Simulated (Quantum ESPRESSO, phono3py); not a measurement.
# SrCl2 (Fm-3m): thermal conductivity from displaced supercells, part 11 of 11

How well does the lattice of SrCl2 conduct heat, and how do the transport settings change the answer?

What experiment has found for this phase:
- thermal conductivity 2.3 W/m/K near room temperature (given in “Predicting the lattice thermal conductivity of solids by solving the Boltzmann transport equation: AFLOW - AAPL an automated, accurate and efficient framework”, 2017, arXiv:1611.05481)

Quantum ESPRESSO 7.5 and phono3py 4.10.0; DFT PBE, scalar-relativistic, plane waves, GBRV ultrasoft pseudopotentials (the session's first sound run).

So far, κ at 300 K (W/m/K): step 11 (relaxation-time solution, third order supercell 2×2×2, pair cutoff 3.67 Å) 2.02; step 25 (Gaussian smearing, third order supercell 2×2×2, pair cutoff 3.67 Å) 2.05; step 26 (Gaussian smearing, third order supercell 2×2×2, pair cutoff 3.67 Å (run 2)) 1.91; step 28 (without the dipole term, third order supercell 2×2×2, pair cutoff 3.67 Å) 1.63; step 29 (a changed mass, third order supercell 2×2×2, pair cutoff 3.67 Å) 2.21.

## (30) Mass disorder, third order supercell 2×2×2, pair cutoff 3.67 Å

Level of this step: DFT PBE, scalar-relativistic, plane waves, GBRV ultrasoft pseudopotentials; phono3py on Quantum ESPRESSO's forces (phono3py).

A typed mass variance takes the place of the natural one on the sites of one element, as a model of more or less disorder.

File phono3py.yaml:

```yaml
phono3py:
  version: "4.10.0"
  frequency_unit_conversion_factor: 15.633302
  symmetry_tolerance: 1.00000e-05

physical_unit:
  atomic_mass: "AMU"
  length: "angstrom"
  force: "eV/angstrom"

space_group:
  type: "Fm-3m"
  number: 225
  Hall_symbol: "-F 4 2 3"

primitive_matrix:
- [  1.000000000000000,  0.000000000000000,  0.000000000000000 ]
- [  0.000000000000000,  1.000000000000000,  0.000000000000000 ]
- [  0.000000000000000,  0.000000000000000,  1.000000000000000 ]

supercell_matrix:
- [   2,   0,   0 ]
- [   0,   2,   0 ]
- [   0,   0,   2 ]

# [primitive_cell block left out]
unit_cell:
  lattice:
  - [     0.000000000000000,     3.519622875000001,     3.519622875000001 ] # a
  - [     3.519622875000002,     0.000000000000000,     3.519622875000000 ] # b
  - [     3.519622875000002,     3.519622875000000,     0.000000000000000 ] # c
  points:
  - symbol: Sr # 1
    coordinates: [  0.000000000000000,  0.000000000000000,  0.000000000000000 ]
    mass: 87.620000
    reduced_to: 1
  - symbol: Cl # 2
    coordinates: [  0.250000000000000,  0.250000000000000,  0.250000000000000 ]
    mass: 35.453000
    reduced_to: 2
  - symbol: Cl # 3
    coordinates: [  0.750000000000000,  0.750000000000000,  0.750000000000000 ]
    mass: 35.453000
    reduced_to: 3

# [supercell block left out]
phonon_supercell_matrix:
- [   2,   0,   0 ]
- [   0,   2,   0 ]
- [   0,   0,   2 ]

# [phonon_primitive_cell block left out]
# [phonon_supercell block left out]
nac:
  born_effective_charge:
  - # 1 (Sr)
    - [  2.497200000000000,  0.000000000000000,  0.000000000000000 ]
    - [  0.000000000000000,  2.497200000000000,  0.000000000000000 ]
    - [  0.000000000000000,  0.000000000000000,  2.497200000000000 ]
  - # 2 (Cl)
    - [ -1.248600000000000,  0.000000000000000,  0.000000000000000 ]
    - [  0.000000000000000, -1.248600000000000,  0.000000000000000 ]
    - [  0.000000000000000,  0.000000000000000, -1.248600000000000 ]
  - # 3 (Cl)
    - [ -1.248600000000000,  0.000000000000000,  0.000000000000000 ]
    - [  0.000000000000000, -1.248600000000000,  0.000000000000000 ]
    - [  0.000000000000000,  0.000000000000000, -1.248600000000000 ]
  dielectric_constant:
    - [  2.879700000000000,  0.000000000000000,  0.000000000000000 ]
    - [  0.000000000000000,  2.879700000000000,  0.000000000000000 ]
    - [  0.000000000000000,  0.000000000000000,  2.879700000000000 ]
  unit_conversion_factor: 14.399652
```

Started as:

```
$ phono3py phono3py.yaml --mesh 15 15 15 --br --isotope --mv 6.1e-05 0.1 0.1 --ts 100 150 200 300 400 500 600 800
```

What it wrote:

```text
[banner, memory and clock lines left out]
Rust backend (phonors) using rayon (8 threads).
Running in phono3py.load mode.
Spglib version 2.8.0
----------------------------- General settings -----------------------------
Run mode: conductivity-RTA
HDF5 data compression filter: gzip
Crystal structure was read from "phono3py.yaml".
Supercell (dim): [2 2 2]
Phonon supercell (dim-fc2): [2 2 2]
Primitive matrix:
  [1. 0. 0.]
  [0. 1. 0.]
  [0. 0. 1.]
Spacegroup: Fm-3m (225)
Use -v option to watch primitive cell, unit cell, and supercell structures.
NAC parameters were read from "phono3py.yaml".
fc3 was read from "fc3.hdf5".
fc2 was read from "fc2.hdf5".
----------------------------- Force constants ------------------------------
Max drift of fc3: 0.00002107 (zyx) 0.00002107 (zyx) 0.00002107 (zxy)
Max drift of fc2: 0.00000000 (yy) 0.00000000 (xx)
--------------------------- Calculation settings ---------------------------
Non-analytical term correction (NAC): True
NAC unit conversion factor:  14.39965
BZ integration: Tetrahedron-method
Temperature:  100.0  150.0  200.0  300.0  400.0 ... 800.0
Cutoff frequency: 0.01
Mesh sampling: [ 15 15 15 ]
Generating grid system ... [ 15 15 15 ]
fc3-r2q-transformation over three atoms: True
--------------------------- Phonon calculations ----------------------------
  PRB 50, 13035(R) (1994), PRB 55, 10355 (1997)
  G-cutoff distance: 0.94, Number of G-points: 307, Lambda: 0.17
Running harmonic phonon calculations...
-------------------- Lattice thermal conductivity (RTA) --------------------
Running heat capacity calculations...
Running velocity calculations...
Running isotope scattering calculations with tetrahedron method...
======================= Grid point 0 (1/120) =======================
q-point: ( 0.00  0.00  0.00)
Boundary mean free path (millimeter): 1000.000
Mass variance parameters: 6.10e-05 1.00e-01 1.00e-01
Number of triplets: 120
Frequency     group velocity (x, y, z)     |gv|
   0.000   (   0.000    0.000    0.000)    0.000
   0.000   (   0.000    0.000    0.000)    0.000
   0.000   (   0.000    0.000    0.000)    0.000
   3.775   (   0.000    0.000    0.000)    0.000
   3.775   (   0.000    0.000    0.000)    0.000
   3.775   (   0.000    0.000    0.000)    0.000
   5.127   (   0.000    0.000    0.000)    0.000
   5.127   (   0.000    0.000    0.000)    0.000
   5.127   (   0.000    0.000    0.000)    0.000
======================= Grid point 1 (2/120) =======================
q-point: ( 0.07  0.00  0.00)
Boundary mean free path (millimeter): 1000.000
Mass variance parameters: 6.10e-05 1.00e-01 1.00e-01
Number of triplets: 344
Frequency     group velocity (x, y, z)     |gv|
   0.438   ( -15.132   15.132   15.132)   26.210
   0.438   ( -15.132   15.132   15.132)   26.210
   0.625   ( -21.865   21.865   21.865)   37.871
   3.781   (  -0.464    0.464    0.464)    0.804
   3.781   (  -0.464    0.464    0.464)    0.804
   5.111   (   1.158   -1.158   -1.158)    2.005
   5.111   (   1.158   -1.158   -1.158)    2.005
[...]
[117 grid points left out]
======================= Grid point 802 (120/120) =======================
q-point: (-0.27  0.47  0.20)
Boundary mean free path (millimeter): 1000.000
Mass variance parameters: 6.10e-05 1.00e-01 1.00e-01
Number of triplets: 904
Frequency     group velocity (x, y, z)     |gv|
[...]
2.401   (   3.086    0.736   -0.000)    3.173
   2.516   (  -9.159   -6.044    0.000)   10.973
   3.232   (  -2.780   20.528   -0.000)   20.715
   3.401   (   1.976  -18.616    0.000)   18.720
   4.228   (   0.482   24.956   -0.000)   24.960
   4.472   (  -1.514  -24.385    0.000)   24.432
   5.617   (   2.533    7.708   -0.000)    8.114
   5.698   (   0.700   -7.443    0.000)    7.475
=================== End of collection of collisions ===================
----------- Thermal conductivity (W/m-k) with tetrahedron method -----------
#  T(K)        xx         yy         zz         yz         xz         xy
  100.0       3.137      3.137      3.137     -0.000      0.000      0.000
  150.0       2.241      2.241      2.241     -0.000      0.000      0.000
  200.0       1.782      1.782      1.782     -0.000      0.000      0.000
  300.0       1.293      1.293      1.293     -0.000      0.000      0.000
  400.0       1.029      1.029      1.029     -0.000      0.000      0.000
  500.0       0.859      0.859      0.859     -0.000      0.000      0.000
  600.0       0.741      0.741      0.741     -0.000      0.000      0.000
  800.0       0.584      0.584      0.584     -0.000      0.000      0.000

Thermal conductivity related properties were written into
"kappa-m151515.hdf5".
Summary of calculation was written in "phono3py.yaml".
```

It took 5 s on 8 threads of Arm Neoverse V2, shared host; 33 s of CPU time.

Numbers from this step:

* κ at 300 K: 1.293 W/m/K
* κ xx, yy, zz at 300 K: 1.293, 1.293, 1.293 W/m/K

W/m/K. Kappa, by row:

```csv
T (K),xx,yy,zz,yz,xz,xy
100,3.137,3.137,3.137,0,0,0
150,2.241,2.241,2.241,0,0,0
200,1.782,1.782,1.782,0,0,0
300,1.293,1.293,1.293,0,0,0
400,1.029,1.029,1.029,0,0,0
500,0.8592,0.8592,0.8592,0,0,0
600,0.7405,0.7405,0.7405,0,0,0
800,0.5836,0.5836,0.5836,0,0,0
```

κ at 300 K goes from 2.02 in the base run to 1.29 W/(m K).

## (31) An input with a fault, third order supercell 2×2×2, pair cutoff 3.67 Å

This input was changed on purpose, to see how the program answers.

phono3py.yaml is that of step 30.

Started as:

```
$ phono3py phono3py.yaml --mesh 7 7 7 --br --sigma 0.001 --ts 300
```

What it wrote:

```text
[banner, memory and clock lines left out]
Rust backend (phonors) using rayon (8 threads).
Running in phono3py.load mode.
Spglib version 2.8.0
----------------------------- General settings -----------------------------
Run mode: conductivity-RTA
HDF5 data compression filter: gzip
Crystal structure was read from "phono3py.yaml".
Supercell (dim): [2 2 2]
Phonon supercell (dim-fc2): [2 2 2]
Primitive matrix:
  [1. 0. 0.]
  [0. 1. 0.]
  [0. 0. 1.]
Spacegroup: Fm-3m (225)
Use -v option to watch primitive cell, unit cell, and supercell structures.
NAC parameters were read from "phono3py.yaml".
fc3 was read from "fc3.hdf5".
fc2 was read from "fc2.hdf5".
----------------------------- Force constants ------------------------------
Max drift of fc3: 0.00002107 (zyx) 0.00002107 (zyx) 0.00002107 (zxy)
Max drift of fc2: 0.00000000 (yy) 0.00000000 (xx)
--------------------------- Calculation settings ---------------------------
Non-analytical term correction (NAC): True
NAC unit conversion factor:  14.39965
BZ integration: Smearing=0.001
Temperature:  300.0
Cutoff frequency: 0.01
Mesh sampling: [ 7 7 7 ]
Generating grid system ... [ 7 7 7 ]
fc3-r2q-transformation over three atoms: True
--------------------------- Phonon calculations ----------------------------
  PRB 50, 13035(R) (1994), PRB 55, 10355 (1997)
  G-cutoff distance: 0.94, Number of G-points: 307, Lambda: 0.17
Running harmonic phonon calculations...
-------------------- Lattice thermal conductivity (RTA) --------------------
Running heat capacity calculations...
Running velocity calculations...
======================= Grid point 0 (1/20) =======================
q-point: ( 0.00  0.00  0.00)
Boundary mean free path (millimeter): 1000.000
Number of triplets: 20
Frequency     group velocity (x, y, z)     |gv|
   0.000   (   0.000    0.000    0.000)    0.000
   0.000   (   0.000    0.000    0.000)    0.000
   0.000   (   0.000    0.000    0.000)    0.000
   3.775   (   0.000    0.000    0.000)    0.000
   3.775   (   0.000    0.000    0.000)    0.000
   3.775   (   0.000    0.000    0.000)    0.000
   5.127   (   0.000    0.000    0.000)    0.000
   5.127   (   0.000    0.000    0.000)    0.000
   5.127   (   0.000    0.000    0.000)    0.000
======================= Grid point 1 (2/20) =======================
q-point: ( 0.14  0.00  0.00)
Boundary mean free path (millimeter): 1000.000
Number of triplets: 44
Frequency     group velocity (x, y, z)     |gv|
   0.907   ( -13.558   13.558   13.558)   23.483
   0.907   ( -13.558   13.558   13.558)   23.483
   1.325   ( -21.161   21.161   21.161)   36.652
   3.807   (  -1.232    1.232    1.232)    2.134
   3.807   (  -1.232    1.232    1.232)    2.134
   5.052   (   2.424   -2.424   -2.424)    4.199
   5.052   (   2.424   -2.424   -2.424)    4.199
[...]
[17 grid points left out]
======================= Grid point 77 (20/20) =======================
q-point: (-0.29  0.43  0.14)
Boundary mean free path (millimeter): 1000.000
Number of triplets: 100
Frequency     group velocity (x, y, z)     |gv|
[...]
2.349   (   4.973    1.462   -0.000)    5.183
   2.711   ( -19.437   -6.607    0.000)   20.529
   3.172   (  -5.485   18.345   -0.000)   19.147
   3.457   (   4.311  -14.469    0.000)   15.097
   4.086   (   1.322   23.697   -0.000)   23.734
   4.628   (  -3.531  -23.101    0.000)   23.370
   5.528   (   5.826    8.300   -0.000)   10.140
   5.725   (   1.732   -7.028    0.000)    7.238
=================== End of collection of collisions ===================
----------- Thermal conductivity (W/m-k) for sigma=0.001 -----------
#  T(K)        xx         yy         zz         yz         xz         xy
  300.0  3416312.254 3416312.254 3416312.254     -0.000      0.000      0.000

Thermal conductivity related properties and sigma 0.001
were written into "kappa-m777-s0.001.hdf5".
Summary of calculation was written in "phono3py.yaml".
```

It took 0.52 s on 8 threads.

The run finished. A setting was moved off its sound value on purpose, so it serves as a test and not as the result.

The fault put into the input: a Gaussian far narrower than the mesh, no isotopes, with which κ at 300 K comes out at 3.4e6 W/(m K).

## (32) Results

| Item | Value |
| --- | --- |
| κ at 300 K, RTA, natural isotopes, mesh 15×15×15 | 2.02 W/m/K |
| κ at 300 K, RTA, pure, mesh 15×15×15 | 2.03 W/m/K |
| κ at 300 K, LBTE, mesh 15×15×15 | 2.05 W/m/K |
| κ at 300 K, with coherences, mesh 15×15×15 | 2.21 W/m/K |
| κ at 300 K, no dipole term, mesh 15×15×15 | 1.63 W/m/K |

In words: On these constants κ of SrCl2 at 300 K is 2.02 W/(m K) in the base run, by relaxation time; smearing and coherences move that between 1.91 and 2.21. The full solution gives 2.05 W/(m K) (phono3py, mesh 15×15×15). The last step of the mesh series (23 to 29) moves κ at 300 K by +1.9 %, while the coarsest mesh gives 38 % of the densest value. Normal processes make 46 % of the three-phonon scattering at 300 K, weighting modes by their heat capacity. A boundary length of 1 µm leaves 98 % of κ at 300 K. A boundary length of 100 µm leaves 100 % of κ at 300 K. Scaling the mass of Sr by 0.8 at fixed force constants, a model exercise, multiplies the isotope-free κ by 1.09. A mass variance of 0.1 on the Cl sites, typed in place of the natural one, gives 64 % of the base value. A measured thermal conductivity near room temperature is 2.3 W/m/K (arXiv:1611.05481); the calculated 2.05 W/m/K differs by -11 %. The relaxed cell is 3 % larger in volume than the database cell, which softens most phonons and usually lowers κ; no run here tested that. Missing scattering can't explain a value that is too low; the supercell, the cutoff, the meshes, the functional and the use of 0 K frequencies can.

[Logs are printed without paths, hosts, clocks, repeated set-up lines and the standing remarks that a program may print on its own settings, such as how far it seeks lower states.]

[Hosts, paths, dates, database ids (printed as entryN), source tags and the programs' standing remarks are cut or masked in the printed files.]

[A step with changed settings may run another functional than the one named; its input shows which.]

[Of the runs on displaced cells, only some may be shown.]
